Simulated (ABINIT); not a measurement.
# KIO3 (R3): G0W0 with and without spin-orbit coupling, part 2 of 2

Is the spin-orbit change of the gap of KIO3 (R3) the same in DFT and in GW?

ABINIT 10.8.3; PBEsol and many-body steps on it, plane waves. Known limits of the many-body steps: not at the basis limit; screening head approximate; no spin-orbit coupling in some runs; coarse k mesh.

So far. Step 4 (Scalar-relativistic): The gap on the mesh goes from 2.46 eV to 4.08 eV, a correction of +1.62 eV. Step 5 (Empty states on the mesh, 2×2×2 mesh, 136 bands): On this mesh the gap is 2.279 eV.

### 7. With spin-orbit coupling

This step: G0W0 on PBEsol with spin-orbit coupling, plane waves, norm-conserving pseudopotentials.

File run.abi:

```
acell 3*1.0 Angstrom
rprim 
  3.155098949409 1.821597227778 2.678999402088
  -3.155098949409 1.821597227778 2.678999402088
  0.000000000000 -3.643194455506 2.678999402123
ntypat 3
znucl 19 53 8
natom 5
typat 1 2 3 3 3
xred 
  0.505789000000 0.505789000000 0.505789000000
  0.004742000000 0.004742000000 0.004742000000
  0.599984000000 0.035378000000 0.057337000000
  0.035378000000 0.057337000000 0.599984000000
  0.057337000000 0.599984000000 0.035378000000
pp_dirpath "pseudos"
pseudos "K.upf, I.upf, O.upf"
ecut 36
nspinor 2
ngkpt 2 2 2
nshiftk 1
shiftk 0 0 0
kptopt 1
chksymbreak 0
istwfk *1
occopt 1
irdwfk 1
optdriver 4
nband 124
gwcalctyp 0
ecutsigx 36
symsigma 0
nkptgw 2
kptgw 
  0.5000000000 0.5000000000 0.5000000000
  0.0000000000 0.0000000000 0.0000000000
bdgw 
  31 38
  31 38
ecuteps 3.6
irdscr 1
ppmodel 1
indata_prefix "in"
outdata_prefix "out"
tmpdata_prefix "tmp"
```

Started as:

```console
OMP_NUM_THREADS=1 mpirun -n 8 abinit run.abi > log
```

Numbers of over 12 decimals in the logs are rounded to 6 here.

What it wrote:

```text
.Version 10.8.3 of ABINIT. v10.8.2 released Aug 2026.

 Symmetries : space group R3 (#146); Bravais hR (rhombohedral)
[... echo of the input left out ...]
== DATASET  1 ==================================================================
-   mpi_nproc: 8, omp_nthreads: 1 (-1 if OMP is not activated)

--- !DatasetInfo
iteration_state: {dtset: 1, }
dimensions: {natom: 5, nkpt: 4, mband: 124, nsppol: 1, nspinor: 2, nspden: 1, mpw: 6433, }
cutoff_energies: {ecut:  36.0, pawecutdg:  -1.0, }
electrons: {nelect:   3.40000000E+01, charge:   0.00000000E+00, occopt:   1.00000000E+00, tsmear:   1.00000000E-02, }

 SIGMA: Calculation of the GW corrections

 Based on a program developped by R.W. Godby, V. Olevano, G. Onida, and L. Reining.
 Incorporated in ABINIT by V. Olevano, G.-M. Rignanese, and M. Torrent.
.Using double precision arithmetic ; gwpc =  8

[... cell and pseudopotentials left out ...]
--------------------------------------------------------------------------------

 ==== K-mesh for the wavefunctions ====
 Number of points in the irreducible wedge :     4
[... list of points left out ...]
 Together with  3 symmetry operations and time-reversal symmetry
 yields     8 points in the full Brillouin Zone.

 ==== Q-mesh for screening function ====
 Number of points in the irreducible wedge :     4
[... list of points left out ...]
 Together with  3 symmetry operations and time-reversal symmetry
 yields     8 points in the full Brillouin Zone.

 vcoul_init : cutoff-mode = AUXILIARY_FUNCTION
 q-points for optical limit:   1
     1)      0.000010    0.000020    0.000030
 setmesh: FFT mesh size selected  =    48x   48x   48
          total number of points  =       110592

 Number of electrons calculated from density =   34.0000; Expected =   34.0000
[...]
number of omega for Sigma on real axis              0
 max omega for Sigma on real axis  [eV]           0.00
 zcut for avoiding poles [eV]                     0.10

 EPSILON^-1 parameters (SCR file):
 dimension of the eps^-1 matrix on file            191
 dimension of the eps^-1 matrix used               191
 number of plane-waves for wavefunctions          6433
 number of bands                                   124
 number of q-points in IBZ                           4
 number of frequencies                               2
 number of real frequencies                          1
 number of imag frequencies                          1

 matrix elements of self-energy operator (all in [eV])

 Perturbative Calculation

--- !SelfEnergy_ee
iteration_state: {dtset: 1, }
kpoint     : [   0.500,    0.500,    0.500, ]
spin       : 1
KS_gap     :    2.279
QP_gap     :    3.860
Delta_QP_KS:    1.582
data: !SigmaeeData |
     Band     E0 <VxcDFT>   SigX SigC(E0)      Z dSigC/dE  Sig(E)    E-E0       E
       31   1.317 -19.346 -24.623   5.166   0.757  -0.321 -19.430  -0.084   1.233
       32   1.317 -19.346 -24.623   5.166   0.757  -0.321 -19.430  -0.084   1.233
       33   1.894 -16.960 -20.552   3.491   0.786  -0.273 -17.040  -0.079   1.814
[...]
--- !SelfEnergy_ee
iteration_state: {dtset: 1, }
kpoint     : [   0.000,    0.000,    0.000, ]
spin       : 1
KS_gap     :    5.952
QP_gap     :    7.179
Delta_QP_KS:    1.227
data: !SigmaeeData |
     Band     E0 <VxcDFT>   SigX SigC(E0)      Z dSigC/dE  Sig(E)    E-E0       E
[...]
37   8.061 -16.405 -10.837  -2.906   0.784  -0.275 -14.317   2.089  10.150
       38   8.061 -16.405 -10.836  -2.905   0.784  -0.275 -14.316   2.090  10.151

== END DATASET(S) ==============================================================
================================================================================

 -outvars: echo values of variables after computation  --------
           etotal      0.0000000000E+00
            nband         124
             nkpt           4
          spgroup         146
 [... the other variables as echoed above ...]

 Calculation completed.
```

Elapsed: 16 s, on 8 MPI ranks of Arm Neoverse V1, shared host; peak memory 1.9 GiB.

Numbers from this step:

| Property | Result |
| --- | --- |
| G0W0 gap on the points computed | 3.861 eV |
| starting gap on the mesh | 2.279 eV |
| k of the valence top | 0.5, 0.5, 0.5 |
| k of the conduction bottom | 0.5, 0.5, 0.5 |
| Z at the valence top | 0.786 |
| Z at the conduction bottom | 0.809 |
| least direct G0W0 gap on the computed points | 3.861 eV |

Against G0W0 in ABINIT (2×2×2 mesh, 62 bands, screening to 98 eV, Godby-Needs plasmon pole), the gap moves by −0.214 eV.

### 8. The runs together

Times are wall times on 8 MPI ranks of Arm Neoverse V1, shared host, good to a factor of about two. A run's time includes the screening step that it read.

```
                     run   mesh  bands  screening cutoff (eV)  DFT gap (eV)  gap on the mesh (eV)  direct (eV)  ε∞ used   time
     scalar-relativistic  2×2×2     62                     98         2.457                 4.075        4.075     5.44  8.5 s
with spin-orbit coupling  2×2×2    124                     98         2.279                 3.861        3.861     5.40   33 s
```

### 9. What came out

```
scalar-relativistic      : 4.075 eV
with spin-orbit coupling : 3.861 eV
known limits             : not at the basis limit; screening head approximate; no spin-orbit coupling in some runs; coarse k mesh
```

What this shows: With spin-orbit coupling: −0.214 eV against scalar-relativistic, −0.179 eV of it in the start. Bands and cutoff are finite, so the gap is not at the basis limit. The miss can reach some tenths of an eV and take either sign; the mesh is an error of its own. In the G0W0 runs levels were corrected at 2 k points alone, so a gap called «on the mesh» is the least over those, and an edge elsewhere would be missed. The 2×2×2 mesh is coarse for this cell, which bears on the long-range parts of exchange and screening. The long-wavelength limit of the screening leaves out the non-local commutator, which shifts ε∞.

[Paths, hosts, dates, memory and timing lines, banners, echoed tables and standing remarks are left out of the program output.]

[Logs are printed without paths, hosts, clocks, repeated set-up lines and the standing remarks that a program may print on its own settings, such as how far it seeks lower states.]

[Runs of the session that timed out or met a known fault of the program may be left out.]

[Hosts, paths, dates, database ids (printed as entryN), source tags and the programs' standing remarks are cut or masked in the printed files.]

[G0W0 gaps are taken among the corrected bands and points alone; a level outside them can change the order at an edge.]

[Where the unnamed code stands beside ABINIT at settings called matched, ABINIT's density can come from a denser mesh and the files from another edition; pairs whose starting gaps differed by over 0.03 eV were left out, so agreement reads better than it is.]
